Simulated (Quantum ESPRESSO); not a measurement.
**Magnetic state of TiSe2 from several starts**

Does TiSe2 prefer parallel or opposed moments?

Calculated with Quantum ESPRESSO 7.5; PBEsol with U = 3 eV on Ti d (ortho-atomic projectors); plane waves with GBRV 1.5 PBEsol potentials, no spin-orbit coupling.

## Step 1: The structure

It takes space group P-3m1 (No. 164, trigonal). Conventional cell: a = 3.536 Å, b = 3.536 Å, c = 6.004 Å, α = 90.00°, β = 90.00°, γ = 120.00°. Nearest to Ti lie 6 Se at 2.55 Å. Nearest to Se lie 3 Ti at 2.55 Å. Farther neighbours and most contacts between anions are not listed.

As a file:

```cif
data_structure
_symmetry_space_group_name_H-M 'P 1'
_symmetry_Int_Tables_number 1
_cell_length_a 3.5360
_cell_length_b 3.5360
_cell_length_c 6.0040
_cell_angle_alpha 90.000
_cell_angle_beta 90.000
_cell_angle_gamma 120.000
_cell_volume 65.01
loop_
_atom_site_label
_atom_site_type_symbol
_atom_site_fract_x
_atom_site_fract_y
_atom_site_fract_z
_atom_site_occupancy
Ti1 Ti 0.00000 0.00000 0.00000 1
Se2 Se 0.33333 0.66667 0.25520 1
Se3 Se 0.66667 0.33333 0.74480 1
```

The cell comes from the Crystallography Open Database.

## Step 2: Run 1 (ferro +)

The signs are those of the starting moments on the seeded atoms, the atoms that are given a moment.

Input file pw.in:

```
&CONTROL
  calculation = 'scf'
  prefix = 'pwscf'
  outdir = './tmp'
  pseudo_dir = './pseudo'
  disk_io = 'nowf'
/
&SYSTEM
  ibrav = 0
  nat = 3
  ntyp = 2
  ecutwfc = 40
  ecutrho = 280
  nbnd = 20
  occupations = 'smearing'
  smearing = 'fd'
  degauss = 0.00367493
  nspin = 2
  starting_magnetization(1) = 0.0833
  starting_magnetization(2) = 0
/
&ELECTRONS
  conv_thr = 6d-09
  electron_maxstep = 150
  mixing_beta = 0.3
/
ATOMIC_SPECIES
Ti     47.8670 ti_pbesol_v1.4.uspp.F.UPF
Se     78.9710 se_pbesol_v1.uspp.F.UPF
CELL_PARAMETERS angstrom
   3.5360000000    0.0000000000    0.0000000000
  -1.7680000000    3.0622658278    0.0000000000
   0.0000000000    0.0000000000    6.0040000000
ATOMIC_POSITIONS crystal
Ti      0.0000000000    0.0000000000    0.0000000000
Se      0.3333333333    0.6666666667    0.2552000000
Se      0.6666666667    0.3333333333    0.7448000000
K_POINTS automatic
6 6 6 0 0 0
HUBBARD {ortho-atomic}
U Ti-3d 3.0000
```

The run is started by

```sh
> OMP_NUM_THREADS=1 mpirun -n 4 pw.x -nk 4 -in pw.in > pw.out
```

The log of the run:

```text
Program PWSCF v.7.5 starts

     Message from routine setup:
     using ibrav=0 with symmetry is DISCOURAGED, use correct ibrav instead

     K-points division:     npool     =       4
     Subspace diagonalization in iterative solution of the eigenvalue problem:

     G-vector sticks info
     --------------------
     sticks:   dense  smooth     PW     G-vecs:    dense   smooth      PW
     Sum         859     499    151                34615    15087    2587

     Using Slab Decomposition

     bravais-lattice index     =            0
     lattice parameter (alat)  =       6.6821  a.u.
     unit-cell volume          =     438.7250 (a.u.)^3
     number of atoms/cell      =            3
     number of atomic types    =            2
     number of electrons       =        24.00
     number of Kohn-Sham states=           20
     kinetic-energy cutoff     =      40.0000  Ry
     charge density cutoff     =     280.0000  Ry
     scf convergence threshold =      6.0E-09
     mixing beta               =       0.3000
     number of iterations used =            8  plain     mixing
     Exchange-correlation= SLA  PW   PSX  PSC
                           (   1   4  10   8   0   0   0)
     Hubbard projectors: ortho-atomic
     Hubbard parameters of DFT+U (Dudarev formulation) in eV:
     U(Ti-3d) =  3.0000

     Internal variables: lda_plus_u =T, lda_plus_u_kind = 0

     Internal variables: orbital_resolved =F, hub_pot_fix =F, apply_U = F

     celldm(1)=   6.682072  celldm(2)=   0.000000  celldm(3)=   0.000000
     celldm(4)=   0.000000  celldm(5)=   0.000000  celldm(6)=   0.000000

     crystal axes: (cart. coord. in units of alat)
               a(1) = (   1.000000   0.000000   0.000000 )
               a(2) = (  -0.500000   0.866025   0.000000 )
               a(3) = (   0.000000   0.000000   1.697964 )

     reciprocal axes: (cart. coord. in units 2 pi/alat)
               b(1) = (  1.000000  0.577350 -0.000000 )
               b(2) = (  0.000000  1.154701  0.000000 )
               b(3) = (  0.000000 -0.000000  0.588941 )

     PseudoPot. # 1 for Ti read from file:
     ti_pbesol_v1.4.uspp.F.UPF
     Pseudo is Ultrasoft + core correction, Zval = 12.0
     Generated by new atomic code, or converted to UPF format
     Using radial grid of  851 points,  6 beta functions with:
                l(1) =   0
                l(2) =   0
                l(3) =   1
                l(4) =   1
                l(5) =   2
                l(6) =   2
     Q(r) pseudized with  6 coefficients,  rinner =    1.000   1.000   1.000
                                                       1.000   1.000

     PseudoPot. # 2 for Se read from file:
     se_pbesol_v1.uspp.F.UPF
     Pseudo is Ultrasoft + core correction, Zval =  6.0
     Generated by new atomic code, or converted to UPF format
     Using radial grid of  877 points,  6 beta functions with:
                l(1) =   0
                l(2) =   0
                l(3) =   1
                l(4) =   1
                l(5) =   2
                l(6) =   2
     Q(r) pseudized with  8 coefficients,  rinner =    1.300   1.300   1.300
                                                       1.300   1.300

     atomic species   valence    mass     pseudopotential
     Ti               12.00    47.86700     Ti( 1.00)
     Se                6.00    78.97100     Se( 1.00)

     Starting magnetic structure
     atomic species   magnetization
     Ti              0.083
     Se              0.000

     12 Sym. Ops., with inversion, found

   Cartesian axes

     site n.     atom                  positions (alat units)
         1        Ti     tau(   1) = (   0.0000000   0.0000000   0.0000000  )
         2        Se     tau(   2) = (  -0.0000000   0.5773503   0.4333204  )
         3        Se     tau(   3) = (   0.5000000   0.2886751   1.2646434  )

     number of k points=    34  Fermi-Dirac smearing, width (Ry)=  0.0037
                       cart. coord. in units 2pi/alat
        k(    1) = (   0.0000000   0.0000000   0.0000000), wk =   0.0046296
        k(    2) = (   0.0000000   0.0000000   0.0981568), wk =   0.0092593
        k(    3) = (   0.0000000   0.0000000   0.1963136), wk =   0.0092593
        k(    4) = (   0.0000000   0.0000000  -0.2944704), wk =   0.0046296
        k(    5) = (   0.0000000   0.1924501   0.0000000), wk =   0.0277778
        [... 29 further k-points ...]

     Dense  grid:    34615 G-vectors     FFT dimensions: (  36,  36,  64)

     Smooth grid:    15087 G-vectors     FFT dimensions: (  27,  27,  45)

     Check: negative core charge=   -0.000002
     Generating pointlists ...
     new r_m :   0.2978 (alat units)  1.9897 (a.u.) for type    1
     new r_m :   0.2978 (alat units)  1.9897 (a.u.) for type    2

     Initial potential from superposition of free atoms

     starting charge      22.9998, renormalised to      24.0000

     negative rho (up, down):  6.259E-04 5.287E-04

     STARTING HUBBARD OCCUPATIONS:

     =================== HUBBARD OCCUPATIONS ===================
     ------------------------ ATOM    1 ------------------------
     Tr[ns(  1)] (up, down, total) =   1.00000  0.00000  1.00000
     Atomic magnetic moment for atom   1 =   1.00000
     [... lines left out ...]
     Number of occupied Hubbard levels =    1.0000

     Atomic wfc used for Hubbard projectors are orthogonalized

     Starting wfcs are   18 randomized atomic wfcs +    2 random wfcs

     Self-consistent Calculation

     iteration #  1     ecut=    40.00 Ry     beta= 0.30
     Davidson diagonalization with overlap
     ethr =  1.00E-02,  avg # of iterations =  4.8

     =================== HUBBARD OCCUPATIONS ===================
     ------------------------ ATOM    1 ------------------------
     Tr[ns(  1)] (up, down, total) =   1.16680  0.79837  1.96517
     Atomic magnetic moment for atom   1 =   0.36844
     [... lines left out ...]
     Number of occupied Hubbard levels =    1.9652

     Threshold (ethr) on eigenvalues was too large:
     Diagonalizing with lowered threshold

     Davidson diagonalization with overlap
     ethr =  9.40E-04,  avg # of iterations =  1.1

     negative rho (up, down):  5.925E-04 5.649E-04

     total energy              =    -205.78338969 Ry
     estimated scf accuracy    <       0.24181174 Ry

     total magnetization       =     0.10 Bohr mag/cell
     absolute magnetization    =     0.57 Bohr mag/cell

     iteration #  2     ecut=    40.00 Ry     beta= 0.30
     Davidson diagonalization with overlap
     ethr =  1.01E-03,  avg # of iterations =  2.2

     negative rho (up, down):  5.289E-04 5.557E-04

     total energy              =    -205.79937230 Ry
     estimated scf accuracy    <       0.06745535 Ry

     total magnetization       =     0.16 Bohr mag/cell
     absolute magnetization    =     0.55 Bohr mag/cell

     iteration #  3     ecut=    40.00 Ry     beta= 0.30
     Davidson diagonalization with overlap
     ethr =  2.81E-04,  avg # of iterations =  2.9

     negative rho (up, down):  5.084E-04 5.604E-04

     total energy              =    -205.80810530 Ry
     estimated scf accuracy    <       0.06579745 Ry

     total magnetization       =     0.05 Bohr mag/cell
     absolute magnetization    =     0.39 Bohr mag/cell

     [... further iterations left out ...]

     iteration # 15     ecut=    40.00 Ry     beta= 0.30
     Davidson diagonalization with overlap
     ethr =  1.38E-09,  avg # of iterations =  3.2

     negative rho (up, down):  4.777E-04 4.799E-04

     total energy              =    -205.81656742 Ry
     estimated scf accuracy    <       0.00000013 Ry

     total magnetization       =     0.00 Bohr mag/cell
     absolute magnetization    =     0.00 Bohr mag/cell

     iteration # 16     ecut=    40.00 Ry     beta= 0.30
     Davidson diagonalization with overlap
     ethr =  5.32E-10,  avg # of iterations =  2.2

     negative rho (up, down):  4.781E-04 4.795E-04

     total energy              =    -205.81656762 Ry
     estimated scf accuracy    <       0.00000001 Ry

     total magnetization       =     0.00 Bohr mag/cell
     absolute magnetization    =     0.01 Bohr mag/cell

     iteration # 17     ecut=    40.00 Ry     beta= 0.30
     Davidson diagonalization with overlap
     ethr =  5.94E-11,  avg # of iterations =  4.0

     negative rho (up, down):  4.786E-04 4.790E-04

     total energy              =    -205.81656752 Ry
     estimated scf accuracy    <       0.00000001 Ry

     total magnetization       =     0.00 Bohr mag/cell
     absolute magnetization    =     0.00 Bohr mag/cell

     iteration # 18     ecut=    40.00 Ry     beta= 0.30
     Davidson diagonalization with overlap
     ethr =  4.39E-11,  avg # of iterations =  2.9

     negative rho (up, down):  4.786E-04 4.790E-04

     Magnetic moment per site  (integrated on atomic sphere of radius R)
     atom   1 (R=0.298)  charge=  9.7926  magn=  0.0008
     atom   2 (R=0.298)  charge=  3.9048  magn= -0.0002
     atom   3 (R=0.298)  charge=  3.9048  magn= -0.0002

     End of self-consistent calculation

     =================== HUBBARD OCCUPATIONS ===================
     ------------------------ ATOM    1 ------------------------
     Tr[ns(  1)] (up, down, total) =   1.12548  1.12443  2.24992
     Atomic magnetic moment for atom   1 =   0.00105
     [... lines left out ...]
     Number of occupied Hubbard levels =    2.2499

     [... lines left out ...]
     the Fermi energy is     8.1822 ev

!    total energy              =    -205.81656776 Ry
     estimated scf accuracy    <          1.7E-09 Ry
     smearing contrib. (-TS)   =      -0.00069215 Ry
     internal energy E=F+TS    =    -205.81587561 Ry

     The total energy is F=E-TS. E is the sum of the following terms:
     one-electron contribution =     -77.54613259 Ry
     hartree contribution      =      46.75156241 Ry
     xc contribution           =     -76.67914983 Ry
     ewald contribution        =     -98.52072960 Ry
     Hubbard energy            =       0.17857401 Ry

     total magnetization       =     0.00 Bohr mag/cell
     absolute magnetization    =     0.00 Bohr mag/cell

     convergence has been achieved in  18 iterations

=------------------------------------------------------------------------------=
   JOB DONE.
=------------------------------------------------------------------------------=
```

It took 24 s on 4 MPI ranks of Arm Neoverse V1, shared host; peak memory 0.42 GiB.

Spin moment in the atom's sphere by atom:

```
atom  spin moment in the atom's sphere (μB)
 Ti1                                 0.0008
 Se2                                -0.0002
 Se3                                -0.0002
```

Numbers from this step:

| Property | Result |
| --- | --- |
| smearing term TS | 0.009417 eV |
| magnetization | 0 μB |
| absolute magnetization | 0 μB |
| final state | non-magnetic |

(Part 1 of 2 ends here.)

[Logs and program files are shortened in this print: banners, set-up blocks, solver, clock and traceback lines can be left out without a mark of their own.]

[Logs are printed without paths, hosts, clocks, repeated set-up lines and the standing remarks that a program may print on its own settings, such as how far it seeks lower states.]

[Hosts, paths, dates, database ids (printed as entryN), source tags and the programs' standing remarks are cut or masked in the printed files.]

[Where a cell is said to come from a database of computed structures, the database is the Materials Project.]
